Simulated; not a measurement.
## ZrO2 (P2_1/c): V_O (site 1), q = +1

Wanted: the geometry of V_O (site 1) at charge +1 in ZrO2 (P2_1/c), and the states that it brings. We take a cell of 48 host atoms with 1 O taken out.

Calculated with an electronic-structure code; plane-wave PAW DFT, r2SCAN; relaxation and single points of a defect supercell at fixed charge in a uniform background.

### 1. Set-up

The cell holds 47 atoms: 16 Zr and 31 O. Cell: a = 9.552 Å, b = 8.562 Å, c = 9.552 Å, α = 110.9°, β = 113.6°, γ = 108.1°. It derives from ZrO2 (space group P2_1/c). Nearest the centre at fractional (0.382, 0.536, 0.397): Zr2 at 2.15 Å, Zr11 at 2.17 Å, Zr13 at 2.26 Å, Zr6 at 2.27 Å, O21 at 2.55 Å, O29 at 2.59 Å, O25 at 2.67 Å, O28 at 2.67 Å. The cell carries charge +1.

Screening for the image-charge correction: ε∞ = principal values (4.99, 5.46, 5.48), ε0 = principal values (17.55, 22.75, 24.92), computed on the host (DFPT, PBEsol, on the r2SCAN cell), and a cell off the functional's own equilibrium shifts the ionic part.

The cell's shortest repeat is 8.6 Å.

The run is spin-polarised, with the moment locked to 1 μB.

### 2. Relaxation, r2SCAN

Each atom starts 0.05 Å or so off its site in a random direction. Forces are taken at one point at (¼, ¼, ¼). The cell holds 1 electron fewer than the neutral one, with a uniform background that keeps it neutral on the whole. The electron count is odd, so at least one spin is unpaired; this run locks the moment at 1 μB.

qp1_M1.relax/input.yaml reads:

```yaml
crystal:
  lattice:
    - [-6.0240142, 5.22701853, 5.25565336]
    - [4.28047292, -5.22701853, 5.2591817]
    - [6.0240142, 5.22701853, -5.25565336]
  atoms:
    - { symbol: Zr, position: [0.37406424, 0.25704826, 0.84087228] }
    - { symbol: Zr, position: [0.37406424, 0.75704826, 0.34087228] }
    - { symbol: Zr, position: [0.87406424, 0.25704826, 0.34087228] }
    - { symbol: Zr, position: [0.87406424, 0.75704826, 0.84087228] }
    - { symbol: Zr, position: [0.41617598, 0.00704826, 0.13298402] }
    - { symbol: Zr, position: [0.41617598, 0.50704826, 0.63298402] }
    - { symbol: Zr, position: [0.91617598, 0.00704826, 0.63298402] }
    - { symbol: Zr, position: [0.91617598, 0.50704826, 0.13298402] }
    - { symbol: Zr, position: [0.08382402, 0.49295174, 0.86701598] }
    - { symbol: Zr, position: [0.08382402, 0.99295174, 0.36701598] }
    - { symbol: Zr, position: [0.58382402, 0.49295174, 0.36701598] }
    - { symbol: Zr, position: [0.58382402, 0.99295174, 0.86701598] }
    - { symbol: Zr, position: [0.12593576, 0.24295174, 0.15912772] }
    - { symbol: Zr, position: [0.12593576, 0.74295174, 0.65912772] }
    - { symbol: Zr, position: [0.62593576, 0.24295174, 0.65912772] }
    - { symbol: Zr, position: [0.62593576, 0.74295174, 0.15912772] }
    - { symbol: O, position: [0.00516793, 0.45661479, 0.61775793] }
    - { symbol: O, position: [0.00516793, 0.95661479, 0.11775793] }
    - { symbol: O, position: [0.50516793, 0.45661479, 0.11775793] }
    - { symbol: O, position: [0.50516793, 0.95661479, 0.61775793] }
    - { symbol: O, position: [0.33885686, 0.20661479, 0.20144686] }
    - { symbol: O, position: [0.33885686, 0.70661479, 0.70144686] }
    - { symbol: O, position: [0.83885686, 0.20661479, 0.70144686] }
    - { symbol: O, position: [0.83885686, 0.70661479, 0.20144686] }
    - { symbol: O, position: [0.13973257, 0.28624497, 0.40388444] }
    - { symbol: O, position: [0.13973257, 0.78624497, 0.90388444] }
    - { symbol: O, position: [0.63973257, 0.28624497, 0.90388444] }
    - { symbol: O, position: [0.63973257, 0.78624497, 0.40388444] }
    - { symbol: O, position: [0.11763947, 0.46375503, 0.1034876] }
    - { symbol: O, position: [0.11763947, 0.96375503, 0.6034876] }
    - { symbol: O, position: [0.61763947, 0.46375503, 0.6034876] }
    - { symbol: O, position: [0.61763947, 0.96375503, 0.1034876] }
    - { symbol: O, position: [0.38236053, 0.03624497, 0.8965124] }
    - { symbol: O, position: [0.38236053, 0.53624497, 0.3965124] }
    - { symbol: O, position: [0.88236053, 0.03624497, 0.3965124] }
    - { symbol: O, position: [0.88236053, 0.53624497, 0.8965124] }
    - { symbol: O, position: [0.36026743, 0.21375503, 0.59611556] }
    - { symbol: O, position: [0.36026743, 0.71375503, 0.09611556] }
    - { symbol: O, position: [0.86026743, 0.21375503, 0.09611556] }
    - { symbol: O, position: [0.86026743, 0.71375503, 0.59611556] }
    - { symbol: O, position: [0.16114314, 0.29338521, 0.79855314] }
    - { symbol: O, position: [0.16114314, 0.79338521, 0.29855314] }
    - { symbol: O, position: [0.66114314, 0.29338521, 0.29855314] }
    - { symbol: O, position: [0.66114314, 0.79338521, 0.79855314] }
    - { symbol: O, position: [0.49483207, 0.04338521, 0.38224207] }
    - { symbol: O, position: [0.49483207, 0.54338521, 0.88224207] }
    - { symbol: O, position: [0.99483207, 0.04338521, 0.88224207] }
    - { symbol: O, position: [0.99483207, 0.54338521, 0.38224207] }
  supercell: [1, 1, 1]
  defects: [{ vacancy: 33 }]
total_charge: 1
basis:
  ecutwfc: 500
  xc_grid: 2
hamiltonian:
  xc: r2scan
  pseudopotentials: { kind: paw, paw: { folder: soft_1 } }
kpoints:
  mp_grid: { grid: [1, 1, 1], shift: [0.25, 0.25, 0.25] }
magnetization:
  spin_polarized: true
  initial_magnetization: 1
  spin_locking: { lock_magnetization: hard }
scf:
  occupations: { method: fixed }
  max_iter: 60
output:
  forces: true
  charged_corrections:
    epsilon: [[5.41, 0.0, 0.17], [0.0, 5.46, 0.0], [0.17, 0.0, 5.06]]
    static_epsilon: [[24.57, 0.0, 1.56], [0.0, 22.75, 0.0], [1.56, 0.0, 17.9]]
relax:
  f_tol: 0.02
  max_steps: 80
  random_displacement: { amplitude: 0.05, seed: 3619 }
checkpoint:
  write: "../qp1_M1.relax.run"
  compress: false
  write_wavefunctions: true
  write_every: 100000
```

Run with:

```sh
> dft run input.yaml --threads 4 --pin off --max-ram 7536MiB --backend cpu --events-out ev --progress --plain --runs-dir out
```

Numbers of over 12 decimals in the logs are rounded to 6 here.

The program printed:

```text
[... repeated set-up lines and file paths are left out, and long positions are rounded to six places ...]
Warning: This run holds its total moment fixed (magnetization.spin_locking.lock_magnetization: hard) and mixes its density by anderson or broyden (scf.mixing.algorithm, typed or taken by auto). [...]
Engine: dft, aarch64-unknown-linux-gnu
Pseudopotentials: kind: paw
Pseudopotential: Zr, paw, valence charge 12, recommended cutoff 500 eV (meta_gga), soft_1/Zr.paw
Pseudopotential: O, paw, valence charge 6, recommended cutoff 500 eV (meta_gga), soft_1/O.paw
Functional definition: r2SCAN
  parameter k0 = 0.174
  parameter k1 = 0.065
  parameter a1 = 4.9479
  exchange = r2scan_x(k0 = k0, k1 = k1, a1 = a1)
  correlation = r2scan_c
Crystal: 47 atoms, lattice volume = 566.380 Å³
Basis set: ecut = 500 eV, 14407 PW (Γ), exchange–correlation on 144×128×144 points (8 copies of the dense FFT grid, shifted against one another)
Bands: 236, of which v1, the nominal top of the filled ones, is band 189 counted from 1 (188 counted from 0)
Symmetry: 1 space group operations
k-points: 1
Non-local potential: Zr, projectors of the file, l = 0: 3, l = 1: 2, l = 2: 2, l = 3: 1
Non-local potential: O, projectors of the file, l = 0: 2, l = 1: 2, l = 2: 1
PAW form: soft (Blöchl's): semilocal exchange-correlation on the pseudo side does not see the compensation charge
PAW frozen core: Zr, regenerated for the run's functional (the file was generated under x = pbe(κ = 0.804, μ = 0.219515), c = pbe(β = 0.066725))
PAW frozen core: O, regenerated for the run's functional (the file was generated under x = pbe(κ = 0.804, μ = 0.219515), c = pbe(β = 0.066725))
PAW one-centre angular grid: Zr, 590 points (default); XC on 160 Gauss nodes
PAW one-centre angular grid: O, 302 points (default); XC on 160 Gauss nodes
Initial density: superposition of atomic densities (chi_scale 0.1, normalization cell, long waves kept (reshape's long-wave potential 0.19 eV rms))
Starting moments: Σ|m| = 1 μB on 47 of 47 sites
Initial wavefunctions: pseudopotential atomic-orbital guess
Functional: x = r2scan, c = r2scan; τ floored in thin density (d = 2e-4 eV/Å³)
SCF iter   1: F=—  HF=-84849.347534 eV  |F-HF|=—  |Δ(HF+E_count)|=         —  Δρ=3.21e-2 (↑3.08e-2 ↓3.21e-2)  dr2=2.26e1  dr2_τ=1.02e0  dr2_m=6.86e-2  M=1.000 μB ∫|m|=1.064 μB  β_m=1.20  ethr=3.10e-3  ⟨swp⟩=5.0  Hψ=1302  notcnv=0  defer=88
preconditioner: auto → Resta (q_TF=auto, 2.549 Å⁻¹)  ε∞=5.1  [insulator: Δε(μ)=1.901 eV  Ē_g=12.156 eV  n_scr=160 (ndim 8)  ℏωp=24.6 eV  f_vac=0.000  ε∞_Penn≈5.1]
spin=Collinear: Resta preconditioning applied to the charge; magnetization (m = ρ↑ − ρ↓) channel mixes plain (no charge-response kernel on spin).
SCF iter   2: F=—  HF=-84849.412650 eV  |F-HF|=—  |Δ(HF+E_count)|=   6.51e-2  Δρ=2.18e-2 (↑2.17e-2 ↓2.18e-2)  dr2=1.01e1  dr2_τ=1.42e-1  dr2_m=1.02e-3  M=1.000 μB ∫|m|=1.098 μB  β_m=1.20  ethr=3.10e-3  ⟨swp⟩=3.0  Hψ=733  notcnv=0  defer=88  κ⁻¹=1.0e0(r=1)
SCF iter   3: F=—  HF=-84850.839154 eV  |F-HF|=—  |Δ(HF+E_count)|=    1.43e0  Δρ=1.31e-2 (↑1.31e-2 ↓1.30e-2)  dr2=3.07e0  dr2_τ=4.52e-2  dr2_m=1.04e-3  M=1.000 μB ∫|m|=1.063 μB  β_m=1.20  ethr=2.67e-3  ⟨swp⟩=3.0  Hψ=698  notcnv=0  defer=90  κ⁻¹=1.2e-1(r=2)
SCF iter   4: F=—  HF=-84851.127762 eV  |F-HF|=—  |Δ(HF+E_count)|=   2.89e-1  Δρ=5.96e-3 (↑5.89e-3 ↓5.96e-3)  dr2=6.66e-1  dr2_τ=9.91e-3  dr2_m=4.90e-4  M=1.000 μB ∫|m|=1.060 μB  β_m=1.20  ethr=8.14e-4  ⟨swp⟩=3.5  Hψ=640  notcnv=0  defer=90  κ⁻¹=3.2e-2(r=3)
SCF iter   5: F=—  HF=-84851.112236 eV  |F-HF|=—  |Δ(HF+E_count)|=   1.55e-2  Δρ=2.00e-3 (↑1.99e-3 ↓2.00e-3)  dr2=6.47e-2  dr2_τ=1.28e-3  dr2_m=2.62e-4  M=1.000 μB ∫|m|=1.054 μB  β_m=1.20  ethr=1.77e-4  ⟨swp⟩=3.0  Hψ=580  notcnv=0  defer=91  κ⁻¹=1.4e-3(r=4)
SCF iter   6: F=—  HF=-84851.133467 eV  |F-HF|=—  |Δ(HF+E_count)|=   2.12e-2  Δρ=1.23e-3 (↑1.23e-3 ↓1.23e-3)  dr2=2.30e-2  dr2_τ=4.61e-4  dr2_m=2.24e-4  M=1.000 μB ∫|m|=1.054 μB  β_m=1.20  ethr=1.72e-5  ⟨swp⟩=2.5  Hψ=391  notcnv=0  defer=91  κ⁻¹=9.6e-4(r=5)
SCF iter   7: F=—  HF=-84851.142150 eV  |F-HF|=—  |Δ(HF+E_count)|=   8.68e-3  Δρ=3.63e-4 (↑3.63e-4 ↓3.59e-4)  dr2=2.49e-3  dr2_τ=4.57e-5  dr2_m=1.01e-5  M=1.000 μB ∫|m|=1.053 μB  β_m=1.20  ethr=6.09e-6  ⟨swp⟩=4.0  Hψ=752  notcnv=0  defer=91  κ⁻¹=1.2e-4(r=6)
SCF iter   8: F=—  HF=-84851.142801 eV  |F-HF|=—  |Δ(HF+E_count)|=   6.50e-4  Δρ=2.21e-4 (↑2.15e-4 ↓2.21e-4)  dr2=7.92e-4  dr2_τ=1.74e-5  dr2_m=1.64e-6  M=1.000 μB ∫|m|=1.054 μB  β_m=1.20  ethr=6.60e-7  ⟨swp⟩=2.0  Hψ=475  notcnv=0  defer=91  κ⁻¹=3.9e-5(r=7)
SCF iter   9: F=—  HF=-84851.143185 eV  |F-HF|=—  |Δ(HF+E_count)|=   3.84e-4  Δρ=9.43e-5 (↑9.43e-5 ↓9.12e-5)  dr2=1.16e-4  dr2_τ=3.83e-6  dr2_m=4.45e-7  M=1.000 μB ∫|m|=1.053 μB  β_m=1.20  ethr=2.10e-7  ⟨swp⟩=2.0  Hψ=731  notcnv=0  defer=91  κ⁻¹=6.4e-6(r=8)
SCF iter  10: F=—  HF=-84851.143264 eV  |F-HF|=—  |Δ(HF+E_count)|=   7.94e-5  Δρ=4.20e-5 (↑4.12e-5 ↓4.20e-5)  dr2=2.57e-5  dr2_τ=6.62e-7  dr2_m=1.35e-7  M=1.000 μB ∫|m|=1.053 μB  β_m=1.20  ethr=3.09e-8  ⟨swp⟩=2.5  Hψ=731  notcnv=0  defer=91  κ⁻¹=2.0e-6(r=8)
SCF iter  11: F=—  HF=-84851.143276 eV  |F-HF|=—  |Δ(HF+E_count)|=   1.16e-5  Δρ=1.94e-5 (↑1.91e-5 ↓1.94e-5)  dr2=6.47e-6  dr2_τ=1.11e-7  dr2_m=5.99e-8  M=1.000 μB ∫|m|=1.053 μB  β_m=1.20  ethr=2.65e-9  ⟨swp⟩=3.0  Hψ=1235  notcnv=0  κ⁻¹=2.0e-6(r=8)
SCF iter  12: F=-84851.143278 eV  HF=-84851.143278 eV  |F-HF|=5.54e-7  |Δ(HF+E_count)|=   2.04e-6  Δρ=7.27e-6 (↑7.27e-6 ↓7.03e-6)  dr2=8.12e-7  dr2_τ=2.00e-8  dr2_m=6.45e-9  M=1.000 μB ∫|m|=1.053 μB  ethr=1.72e-9  ⟨swp⟩=3.0  Hψ=1231  notcnv=0
SCF 1 converged in 12 iterations: F = -84851.143278 eV  dr2 = 8.12e-7
  greatest PAW one-centre occupation: 1.005 electrons in one spin orbital (limit 2), on the Zr atom at site 2 (counted from 0), in its partial waves of l = 0
relax step   1: F+E_penalty+E_count = -84851.14327820 eV  Δ(F+E_penalty+E_count) = +0.000e0 eV  max|allowed force component| = 2.149e0 eV/Å  Δτ_max = 0.0000 Å  (12 SCF iters, dr2 threshold 1.00e-5 eV, accepted)
[... the SCF cycles and remarks between the steps are left out from here to the last step ...]
relax step   2: F+E_penalty+E_count = -84852.18971222 eV  Δ(F+E_penalty+E_count) = -1.046e0 eV  max|allowed force component| = 1.182e0 eV/Å  Δτ_max = 0.1981 Å  (8 SCF iters, dr2 threshold 1.00e-4 eV, accepted)
relax step   3: F+E_penalty+E_count = -84852.61369110 eV  Δ(F+E_penalty+E_count) = -4.240e-1 eV  max|allowed force component| = 2.315e-1 eV/Å  Δτ_max = 0.0882 Å  (7 SCF iters, dr2 threshold 8.73e-5 eV, accepted)
relax step   4: F+E_penalty+E_count = -84852.63072506 eV  Δ(F+E_penalty+E_count) = -1.703e-2 eV  max|allowed force component| = 1.302e-1 eV/Å  Δτ_max = 0.0416 Å  (7 SCF iters, dr2 threshold 3.35e-6 eV, accepted)
relax step   5: F+E_penalty+E_count = -84852.63448465 eV  Δ(F+E_penalty+E_count) = -3.760e-3 eV  max|allowed force component| = 1.777e-2 eV/Å  Δτ_max = 0.0196 Å  (7 SCF iters, dr2 threshold 1.06e-6 eV, accepted)
iter 1 solved again at ethr=5.12e-11 eV; its pass at ethr=3.10e-3 eV (dr2=1.93e-7 eV) is discarded
SCF iter   1: F=—  HF=-84852.634485 eV  |F-HF|=—  |Δ(HF+E_count)|=         —  Δρ=3.92e-6 (↑3.92e-6 ↓3.90e-6)  dr2=1.93e-7  dr2_τ=5.08e-9  dr2_m=9.51e-10  M=1.000 μB ∫|m|=1.049 μB  β_m=1.20  ethr=5.12e-11  ⟨swp⟩=1.0  Hψ=1148  notcnv=0  defer=86
SCF iter   2: F=—  HF=-84852.634485 eV  |F-HF|=—  |Δ(HF+E_count)|=   6.33e-8  Δρ=2.91e-6 (↑2.89e-6 ↓2.91e-6)  dr2=1.11e-7  dr2_τ=2.73e-9  dr2_m=4.35e-11  M=1.000 μB ∫|m|=1.049 μB  β_m=1.20  ethr=5.12e-11  ⟨swp⟩=2.0  Hψ=388  notcnv=0  defer=86  κ⁻¹=1.0e0(r=1)
SCF iter   3: F=-84852.634485 eV  HF=-84852.634485 eV  |F-HF|=6.50e-9  |Δ(HF+E_count)|=   8.40e-8  Δρ=7.69e-7 (↑7.69e-7 ↓7.59e-7)  dr2=1.40e-8  dr2_τ=3.09e-10  dr2_m=1.73e-10  M=1.000 μB ∫|m|=1.049 μB  ethr=2.65e-11  ⟨swp⟩=3.5  Hψ=1233  notcnv=0
SCF 6 converged in 3 iterations: F = -84852.634485 eV  dr2 = 1.40e-8
relax step   6: F+E_penalty+E_count = -84852.63448468 eV  Δ(F+E_penalty+E_count) = -3.552e-8 eV  max|allowed force component| = 1.782e-2 eV/Å  Δτ_max = 0.0000 Å  (3 SCF iters, accepted)
NSCF: frozen V_eff on 1 k-points
the band table was solved once a step of the walk had ended and its energy, with any forces and stress, was formed, with the checks that follow a solve (2146 applications of the Hamiltonian). They found nothing against the state; [...]
iter 1 solved again at ethr=3.74e-12 eV; its pass at ethr=3.10e-3 eV (dr2=1.41e-8 eV) is discarded
SCF iter   1: F=—  HF=-84852.634485 eV  |F-HF|=—  |Δ(HF+E_count)|=         —  Δρ=7.70e-7 (↑7.70e-7 ↓7.59e-7)  dr2=1.41e-8  dr2_τ=3.08e-10  dr2_m=1.73e-10  M=1.000 μB ∫|m|=1.049 μB  β_m=1.20  ethr=3.74e-12  ⟨swp⟩=1.0  Hψ=1314  notcnv=0
SCF iter   2: F=-84852.634485 eV  HF=-84852.634485 eV  |F-HF|=4.54e-9  |Δ(HF+E_count)|=   3.29e-9  Δρ=5.87e-7 (↑5.87e-7 ↓5.87e-7)  dr2=8.83e-9  dr2_τ=9.43e-11  dr2_m=7.13e-12  M=1.000 μB ∫|m|=1.049 μB  ethr=3.74e-12  ⟨swp⟩=3.0  Hψ=855  notcnv=0
SCF 7 converged in 2 iterations: F = -84852.634485 eV  dr2 = 8.83e-9
NSCF: frozen V_eff on 1 k-points
the band table was solved once a step of the walk had ended and its energy, with any forces and stress, was formed, with the checks that follow a solve (1475 applications of the Hamiltonian). They found nothing against the state; [...]
SCF converged after 2 iterations
Stability not checked: this state was not tested for a lower state beside it, because the mixer in use, unlike msr1, does not test its closes by its own steps (another_mixer; see scf.mixing.algorithm and scf.lower_state_search)
Magnetization: 1.0000 μB (189.0000 up, 188.0000 down)
Absolute magnetization: 1.0548 μB (∫|ρ↑−ρ↓|, with the PAW one-centre terms)
Spin contamination: 0.0019 ħ² per cell (⟨S²⟩ above its minimum at these occupations)
Per-site moments (μB) at R_I (Å): [(0.000186059, 0.848902), (0.047903, 0.843131), (0.00109546, 0.847034), [... 44 left out ...]
Free energy (F): -84852.634485 eV
Harris-Foulkes:  -84852.634485 eV  (|F-HF|=4.54e-9)
Internal energy: -84852.634485 eV  (E = F + TS)
E sigma→0 (E₀):  -84852.634485 eV
Fermi energy:    12.048984 (↑ 12.048984, ↓ 9.566424) eV
--- Per-component energies (eV) ---
  E_band       = -1895.916048
  E_kinetic    = 10327.644137
  E_local      = -20144.330064  (includes V_loc(G=0)·N_el)
  E_nonlocal   = 2744.694001
  E_hartree    = 7063.674062
  E_xc         = -4610.176692
  E_vxc        = -6437.972469  (∫ρ·V_xc dr)
  E_paw        = -52792.532847  (= ΣΔE_a)
  E_vpaw       = -2906.818652  (= ΣTr[D̂ρ^β])
  E_aug_tail   = 0.008219  (compensation charges beyond the density's cutoff)
  E_vtau       = 393.510629  (kinetic-family band-sum trace: ∫τ·v_τ [+ j·A + Jᵃ·Aᵃ] dr)
  E_ewald      = -27437.989257
  E_core_change = -3.626044  (= ΣΔE_core)
  E_smearing   = -0.000000  (= −TS)
  E_closure    = 0.000000  (closes the sum)
  E_deformation_potential = 19.956179  (in the stress; not in F)
  Σ components = -84852.634485   (vs F -84852.634485, Δ=0.00e0)
--- Forces (eV/Å), atoms counted from 1 ---
  atom   1  Zr    -0.00225166    -0.00531170    -0.01060324
  atom   2  Zr     0.00411683    -0.00411397     0.00572251
  [... 3 atoms left out ...]
  atom   6  Zr     0.00511883     0.01084583    -0.00046298
  [... 4 atoms left out ...]
  atom  11  Zr    -0.00305631     0.00740214    -0.00342948
  [... 1 atom left out ...]
  atom  13  Zr    -0.00802300    -0.00989745     0.00585155
  [... 6 atoms left out ...]
  atom  20  O     -0.00041569    -0.00408486     0.00181114
  atom  21  O      0.00334460     0.00310462     0.00066079
  [... 3 atoms left out ...]
  atom  25  O     -0.00299162    -0.00038722    -0.00060806
  [... 2 atoms left out ...]
  atom  28  O      0.00415041    -0.00017036    -0.00361836
  atom  29  O      0.00254617     0.01781852    -0.00734072
  [... 1 atom left out ...]
  atom  31  O      0.00152338    -0.01073776     0.00433752
  [... 16 atoms left out ...]
  max |Σ_I F_I| component: 1.30e-3 eV/Å
--- Charged-cell corrections in eV (Makov–Payne, q = +1.000 e, ε = [[24.570, 0.000, 1.560], [0.000, 22.750, 0.000], [1.560, 0.000, 17.900]]) ---
  F (periodic)     = -84852.634485  (uncorrected; the corrections below are reported, never added to it)
  E_corr1          = +0.116282  (monopole, q²α_M/2ε̄L, of the cell on which ε is isotropic)
  F Makov-Payne    = -84852.518203  (F + E_corr1; no measured alignment; for a localised charge, not one spread in a band: unchecked)
  no potential alignment in this run, which stands beside a crystal: run the host's input off dft write-host-input, and read the two finished runs by dft place-levels (neither reads a slab, a wire or a sheet, whose cell leaves a vacuum)
--- Band table (eV) ---
  k-point 0 ↑: bands = ["-39.2004", "-39.1267", "-39.1208", "-39.1101", [... 228 left out ...] "17.0536", "17.1284", "17.2084", "17.3392"]
  k-point 0 ↓: bands = ["-39.1959", "-39.1211", "-39.1163", "-39.1048", [... 228 left out ...] "17.1094", "17.1698", "17.2487", "17.3491"]
--- Relaxed structure (6 steps of the walk, 6 accepted, 0 SCFs on fresh bases) ---
  F+E_penalty+E_count = -84852.63448468 eV   max|allowed force component| = 1.782e-2 eV/Å
  atoms:
    - { symbol: Zr, position: [0.374469, 0.254465, 0.842050] }
    - { symbol: Zr, position: [0.376375, 0.767762, 0.339950] }
    [... 3 atoms left out ...]
    - { symbol: Zr, position: [0.419140, 0.507819, 0.643578] }
    [... 4 atoms left out ...]
    - { symbol: Zr, position: [0.591555, 0.491501, 0.365755] }
    [... 1 atom left out ...]
    - { symbol: Zr, position: [0.117056, 0.231048, 0.148657] }
    [... 6 atoms left out ...]
    - { symbol: O, position: [0.506404, 0.955948, 0.616430] }
    - { symbol: O, position: [0.342656, 0.218607, 0.210214] }
    [... 3 atoms left out ...]
    - { symbol: O, position: [0.148053, 0.293279, 0.402746] }
    [... 2 atoms left out ...]
    - { symbol: O, position: [0.634520, 0.781236, 0.404770] }
    - { symbol: O, position: [0.134096, 0.471370, 0.122076] }
    [... 1 atom left out ...]
    - { symbol: O, position: [0.614514, 0.463932, 0.600936] }
    [... 16 atoms left out ...]
```

Elapsed: 2.7 min, on 4 threads of Arm Neoverse V1, shared host; peak memory 2.3 GiB; 11 min of CPU time.

Relaxation path:

```csv
step,energy less that of the first step (eV),largest force component (eV/Å)
1,0.0000,2.1491
2,-1.0464,1.1816
3,-1.4704,0.2315
4,-1.4874,0.1302
5,-1.4912,0.0178
6,-1.4912,0.0178
```

The atoms that moved most (Å, from the sites as typed, ahead of the random displacement, the mean shift of all atoms taken out):

```csv
atom,dx,dy,dz,length
O29,0.049,0.137,0.025,0.148
Zr2,0.030,-0.055,0.070,0.093
Zr13,-0.057,-0.045,-0.058,0.093
O21,0.085,-0.003,0.033,0.091
Zr6,0.053,0.061,-0.040,0.090
O25,-0.024,-0.005,0.083,0.086
Zr11,-0.057,0.035,0.036,0.076
O28,0.019,-0.003,-0.062,0.065
```

The largest force component ends at 0.0178 eV/Å, within the tolerance of 0.02 eV/Å. The energy fell by 1.49 eV, counted from the randomly displaced start.

Neighbours of the ideal centre at the end:

```csv
atom,distance (Å)
Zr2,2.244
Zr11,2.257
Zr13,2.346
Zr6,2.356
O29,2.441
O21,2.464
O25,2.576
O28,2.606
```

(Part 1 of 2 ends here.)

[Logs are printed without paths, hosts, clocks, repeated set-up lines and the standing remarks that a program may print on its own settings, such as how far it seeks lower states.]

[Hosts, paths, dates, database ids (printed as entryN), source tags and the programs' standing remarks are cut or masked in the printed files.]

[A defect's name tells the site on which it was built; relaxed atoms can leave that site.]

[For some hosts the program warned that the k-mesh of the response run may be too coarse for force constants and the static dielectric constant; such warnings are not shown here.]
